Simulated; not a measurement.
# Cr2Te3: parallel and opposed starts, part 3 of 4

Wanted: the moments of Cr2Te3 and the energy of each order that was tried.

Plane-wave spin-polarised DFT; first run at PBEsol with U = 3.5 eV on Cr d; each input names its own settings.

So far, largest site moment (μB): step 2 (run 1 (ferro ++++++++)) 3.61; step 3 (order 2, typed as ferri ++−+−−−−) 3.65; step 4 (order 3, typed as antiferro +−−+−+−+) 3.64.

## (5) Start 4: antiferro q=(0,0,1/2) +−+−−++−+−+−−++−

Level of this step: PBEsol with U = 3.5 eV on Cr d; plane-wave spin-polarised DFT, collinear, default PAW files, self-consistent single point.

Wavevectors q are in fractions of the reciprocal vectors of the first cell as typed.

The shells start from the occupation matrices of the lowest run so far, in the hope that the orders share one orbital state.

The cell is doubled to 40 atoms to hold this order.

input.yaml

```yaml
crystal:
  lattice:
    - [6.814, 0.0, 0.0]
    - [-3.407, 5.9010971014, 0.0]
    - [0.0, 0.0, 24.146]
  atoms:
    - { symbol: Cr, position: [0.3333333333, 0.6666666667, 0.125], spin: 3.0 }
    - { symbol: Cr, position: [0.3333333333, 0.6666666667, 0.625], spin: -3.0 }
    - { symbol: Cr, position: [0.6666666667, 0.3333333333, 0.375], spin: 3.0 }
    - { symbol: Cr, position: [0.6666666667, 0.3333333333, 0.875], spin: -3.0 }
    - { symbol: Cr, position: [0.0, 0.0, 0.0], spin: -3.0 }
    - { symbol: Cr, position: [0.0, 0.0, 0.5], spin: 3.0 }
    - { symbol: Cr, position: [0.0, 0.0, 0.25], spin: 3.0 }
    - { symbol: Cr, position: [0.0, 0.0, 0.75], spin: -3.0 }
    - { symbol: Cr, position: [0.3333333333, 0.6666666667, 0.0], spin: 3.0 }
    - { symbol: Cr, position: [0.3333333333, 0.6666666667, 0.5], spin: -3.0 }
    - { symbol: Cr, position: [0.3333333333, 0.6666666667, 0.25], spin: 3.0 }
    - { symbol: Cr, position: [0.3333333333, 0.6666666667, 0.75], spin: -3.0 }
    - { symbol: Cr, position: [0.6666666667, 0.3333333333, 0.0], spin: -3.0 }
    - { symbol: Cr, position: [0.6666666667, 0.3333333333, 0.5], spin: 3.0 }
    - { symbol: Cr, position: [0.6666666667, 0.3333333333, 0.25], spin: 3.0 }
    - { symbol: Cr, position: [0.6666666667, 0.3333333333, 0.75], spin: -3.0 }
    - { symbol: Te, position: [0.3400333333, 0.0029666667, 0.186] }
    - { symbol: Te, position: [0.3400333333, 0.0029666667, 0.686] }
    - { symbol: Te, position: [0.9970333333, 0.3370666667, 0.186] }
    - { symbol: Te, position: [0.9970333333, 0.3370666667, 0.686] }
    - { symbol: Te, position: [0.6629333333, 0.6599666667, 0.186] }
    - { symbol: Te, position: [0.6629333333, 0.6599666667, 0.686] }
    - { symbol: Te, position: [0.9970333333, 0.6599666667, 0.064] }
    - { symbol: Te, position: [0.9970333333, 0.6599666667, 0.564] }
    - { symbol: Te, position: [0.6629333333, 0.0029666667, 0.064] }
    - { symbol: Te, position: [0.6629333333, 0.0029666667, 0.564] }
    - { symbol: Te, position: [0.3400333333, 0.3370666667, 0.064] }
    - { symbol: Te, position: [0.3400333333, 0.3370666667, 0.564] }
    - { symbol: Te, position: [0.6599666667, 0.9970333333, 0.314] }
    - { symbol: Te, position: [0.6599666667, 0.9970333333, 0.814] }
    - { symbol: Te, position: [0.0029666667, 0.6629333333, 0.314] }
    - { symbol: Te, position: [0.0029666667, 0.6629333333, 0.814] }
    - { symbol: Te, position: [0.3370666667, 0.3400333333, 0.314] }
    - { symbol: Te, position: [0.3370666667, 0.3400333333, 0.814] }
    - { symbol: Te, position: [0.0029666667, 0.3400333333, 0.436] }
    - { symbol: Te, position: [0.0029666667, 0.3400333333, 0.936] }
    - { symbol: Te, position: [0.3370666667, 0.9970333333, 0.436] }
    - { symbol: Te, position: [0.3370666667, 0.9970333333, 0.936] }
    - { symbol: Te, position: [0.6599666667, 0.6629333333, 0.436] }
    - { symbol: Te, position: [0.6599666667, 0.6629333333, 0.936] }
magnetization:
  spin_polarized: true
kpoints:
  mp_grid: { grid: [6, 6, 2] }
hamiltonian:
  xc: pbesol
  hubbard:
    occupation_matrices:
      a0_more:
        matrix:
          - [0.9704, 0.0, 0.0, 0.0, 0.0]
          - [0.0, 0.8515, 0.0, 0.0949, 0.0]
          - [0.0, 0.0, 0.8515, 0.0, -0.0949]
          - [0.0, 0.0949, 0.0, 0.8951, 0.0]
          - [0.0, 0.0, -0.0949, 0.0, 0.8951]
      a0_less:
        matrix:
          - [0.0752, 0.0, 0.0, 0.0, 0.0]
          - [0.0, 0.139, 0.0, -0.0659, 0.0]
          - [0.0, 0.0, 0.139, 0.0, 0.0659]
          - [0.0, -0.0659, 0.0, 0.1045, 0.0]
          - [0.0, 0.0, 0.0659, 0.0, 0.1045]
      a1_more:
        matrix:
          - [0.9704, 0.0, 0.0, 0.0, 0.0]
          - [0.0, 0.8515, 0.0, 0.0949, 0.0]
          - [0.0, 0.0, 0.8515, 0.0, -0.0949]
          - [0.0, 0.0949, 0.0, 0.8951, 0.0]
          - [0.0, 0.0, -0.0949, 0.0, 0.8951]
      a1_less:
        matrix:
          - [0.0752, 0.0, 0.0, 0.0, 0.0]
          - [0.0, 0.139, 0.0, -0.0659, 0.0]
          - [0.0, 0.0, 0.139, 0.0, 0.0659]
          - [0.0, -0.0659, 0.0, 0.1045, 0.0]
          - [0.0, 0.0, 0.0659, 0.0, 0.1045]
      a2_more:
        matrix:
          - [0.9831, 0.0, 0.0, 0.0, 0.0]
          - [0.0, 0.8113, 0.0, -0.1094, -0.0138]
          - [0.0, 0.0, 0.8113, -0.0138, 0.1094]
          - [0.0, -0.1094, -0.0138, 0.9095, 0.0]
          - [0.0, -0.0138, 0.1094, 0.0, 0.9095]
      a2_less:
        matrix:
          - [0.0419, 0.0, 0.0, 0.0, 0.0]
          - [0.0, 0.1323, 0.0, 0.065, 0.0083]
          - [0.0, 0.0, 0.1323, 0.0083, -0.065]
          - [0.0, 0.065, 0.0083, 0.0867, 0.0]
          - [0.0, 0.0083, -0.065, 0.0, 0.0867]
      a3_more:
        matrix:
          - [0.9831, 0.0, 0.0, 0.0, 0.0]
          - [0.0, 0.8113, 0.0, -0.1094, 0.0138]
          - [0.0, 0.0, 0.8113, 0.0138, 0.1094]
          - [0.0, -0.1094, 0.0138, 0.9095, 0.0]
          - [0.0, 0.0138, 0.1094, 0.0, 0.9095]
      a3_less:
        matrix:
          - [0.0419, 0.0, 0.0, 0.0, 0.0]
          - [0.0, 0.1323, 0.0, 0.065, -0.0083]
          - [0.0, 0.0, 0.1323, -0.0083, -0.065]
          - [0.0, 0.065, -0.0083, 0.0867, 0.0]
          - [0.0, -0.0083, -0.065, 0.0, 0.0867]
      a4_more:
        matrix:
          - [0.9778, 0.0, 0.0, 0.0, 0.0]
          - [0.0, 0.8066, 0.0, -0.1191, 0.008]
          - [0.0, 0.0, 0.8066, 0.008, 0.1191]
          - [0.0, -0.1191, 0.008, 0.9033, 0.0]
          - [0.0, 0.008, 0.1191, 0.0, 0.9033]
      a4_less:
        matrix:
          - [0.0549, 0.0, 0.0, 0.0, 0.0]
          - [0.0, 0.1542, 0.0, 0.0733, -0.0047]
          - [0.0, 0.0, 0.1542, -0.0047, -0.0733]
          - [0.0, 0.0733, -0.0047, 0.1008, 0.0]
          - [0.0, -0.0047, -0.0733, 0.0, 0.1008]
      a5_more:
        matrix:
          - [0.9778, 0.0, 0.0, 0.0, 0.0]
          - [0.0, 0.8066, 0.0, -0.1191, -0.008]
          - [0.0, 0.0, 0.8066, -0.008, 0.1191]
          - [0.0, -0.1191, -0.008, 0.9033, 0.0]
          - [0.0, -0.008, 0.1191, 0.0, 0.9033]
      a5_less:
        matrix:
          - [0.0549, 0.0, 0.0, 0.0, 0.0]
          - [0.0, 0.1542, 0.0, 0.0733, 0.0047]
          - [0.0, 0.0, 0.1542, 0.0047, -0.0733]
          - [0.0, 0.0733, 0.0047, 0.1008, 0.0]
          - [0.0, 0.0047, -0.0733, 0.0, 0.1008]
      a6_more:
        matrix:
          - [0.9778, 0.0, 0.0, 0.0, 0.0]
          - [0.0, 0.8066, 0.0, -0.1191, 0.008]
          - [0.0, 0.0, 0.8066, 0.008, 0.1191]
          - [0.0, -0.1191, 0.008, 0.9033, 0.0]
          - [0.0, 0.008, 0.1191, 0.0, 0.9033]
      a6_less:
        matrix:
          - [0.0549, 0.0, 0.0, 0.0, 0.0]
          - [0.0, 0.1542, 0.0, 0.0733, -0.0047]
          - [0.0, 0.0, 0.1542, -0.0047, -0.0733]
          - [0.0, 0.0733, -0.0047, 0.1008, 0.0]
          - [0.0, -0.0047, -0.0733, 0.0, 0.1008]
      a7_more:
        matrix:
          - [0.9778, 0.0, 0.0, 0.0, 0.0]
          - [0.0, 0.8066, 0.0, -0.1191, -0.008]
          - [0.0, 0.0, 0.8066, -0.008, 0.1191]
          - [0.0, -0.1191, -0.008, 0.9033, 0.0]
          - [0.0, -0.008, 0.1191, 0.0, 0.9033]
      a7_less:
        matrix:
          - [0.0549, 0.0, 0.0, 0.0, 0.0]
          - [0.0, 0.1542, 0.0, 0.0733, 0.0047]
          - [0.0, 0.0, 0.1542, 0.0047, -0.0733]
          - [0.0, 0.0733, 0.0047, 0.1008, 0.0]
          - [0.0, 0.0047, -0.0733, 0.0, 0.1008]
    sites:
      - { site: 0, l: d, u_eff: 3.5, starting_ns: [{ spin: up, occupation_matrix: a0_more }, { spin: down, occupation_matrix: a0_less }] }
      - { site: 1, l: d, u_eff: 3.5, starting_ns: [{ spin: up, occupation_matrix: a0_less }, { spin: down, occupation_matrix: a0_more }] }
      - { site: 2, l: d, u_eff: 3.5, starting_ns: [{ spin: up, occupation_matrix: a1_more }, { spin: down, occupation_matrix: a1_less }] }
      - { site: 3, l: d, u_eff: 3.5, starting_ns: [{ spin: up, occupation_matrix: a1_less }, { spin: down, occupation_matrix: a1_more }] }
      - { site: 4, l: d, u_eff: 3.5, starting_ns: [{ spin: up, occupation_matrix: a2_less }, { spin: down, occupation_matrix: a2_more }] }
      - { site: 5, l: d, u_eff: 3.5, starting_ns: [{ spin: up, occupation_matrix: a2_more }, { spin: down, occupation_matrix: a2_less }] }
      - { site: 6, l: d, u_eff: 3.5, starting_ns: [{ spin: up, occupation_matrix: a3_more }, { spin: down, occupation_matrix: a3_less }] }
      - { site: 7, l: d, u_eff: 3.5, starting_ns: [{ spin: up, occupation_matrix: a3_less }, { spin: down, occupation_matrix: a3_more }] }
      - { site: 8, l: d, u_eff: 3.5, starting_ns: [{ spin: up, occupation_matrix: a4_more }, { spin: down, occupation_matrix: a4_less }] }
      - { site: 9, l: d, u_eff: 3.5, starting_ns: [{ spin: up, occupation_matrix: a4_less }, { spin: down, occupation_matrix: a4_more }] }
      - { site: 10, l: d, u_eff: 3.5, starting_ns: [{ spin: up, occupation_matrix: a5_more }, { spin: down, occupation_matrix: a5_less }] }
      - { site: 11, l: d, u_eff: 3.5, starting_ns: [{ spin: up, occupation_matrix: a5_less }, { spin: down, occupation_matrix: a5_more }] }
      - { site: 12, l: d, u_eff: 3.5, starting_ns: [{ spin: up, occupation_matrix: a6_less }, { spin: down, occupation_matrix: a6_more }] }
      - { site: 13, l: d, u_eff: 3.5, starting_ns: [{ spin: up, occupation_matrix: a6_more }, { spin: down, occupation_matrix: a6_less }] }
      - { site: 14, l: d, u_eff: 3.5, starting_ns: [{ spin: up, occupation_matrix: a7_more }, { spin: down, occupation_matrix: a7_less }] }
      - { site: 15, l: d, u_eff: 3.5, starting_ns: [{ spin: up, occupation_matrix: a7_less }, { spin: down, occupation_matrix: a7_more }] }
    projectors: ortho-atomic
scf:
  occupations: { method: fermi_dirac, width: 0.05 }
  lower_state_search: "off"
checkpoint:
  write: ground.run
  compress: false
  write_wavefunctions: false
  write_every: 100000
```

On the command line:

```sh
$ dft run input.yaml --threads 32 --pin off --max-ram 92160MiB --backend cuda --events-out ev --progress --plain --runs-dir out --max-vram 78GiB
```

Numbers of over 12 decimals in the logs are rounded to 6 here.

The program printed:

```text
[...]
Crystal: 40 atoms, lattice volume = 970.912 Å³
Basis set: ecut = 420 eV, 19005 PW (Γ)
Bands: 394, of which v1, the nominal top of the filled ones, is band 304 counted from 1 (303 counted from 0)
Symmetry: 3 space group operations
[...]
k-points: 16 of 72 (time reversal used)
[...]
Free energy (F): -219197.345503 eV
[...]
Internal energy: -219197.237268 eV  (E = F + TS)
E sigma→0 (E₀):  -219197.291386 eV
Entropy (-TS):   -0.108235 eV (-2.706 meV/atom)
Fermi energy:    10.903273 eV
[...]
--- Specified on-site occupations, and those of the state reported ---
  electrons in the specified blocks: 79.4216 specified, 79.1966 found
[...]
and 24 further, of a largest change up to 0.0154
Occupation matrices written to <dir>
[key lines of the parts left out:]
SCF converged after 18 iterations
Magnetization: -0.0000 μB (304.0000 up, 304.0000 down)
```

The job ended after 8.1 s (1 × NVIDIA GB200 with 32 threads of Arm Neoverse V2, shared host; peak memory 3.2 GiB; 74 s of CPU time).

The run ends antiferromagnetic, with moments up to 3.65 μB, 19.2 meV an atom above the first run in free energy.

(Continued in part 4 of 4.)

[Logs and program files are shortened in this print: banners, set-up blocks, solver, clock and traceback lines can be left out without a mark of their own.]

[Logs are printed without paths, hosts, clocks, repeated set-up lines and the standing remarks that a program may print on its own settings, such as how far it seeks lower states.]

[Hosts, paths, dates, database ids (printed as entryN), source tags and the programs' standing remarks are cut or masked in the printed files.]

[Where a cell is said to come from a database of computed structures, the database is the Materials Project.]
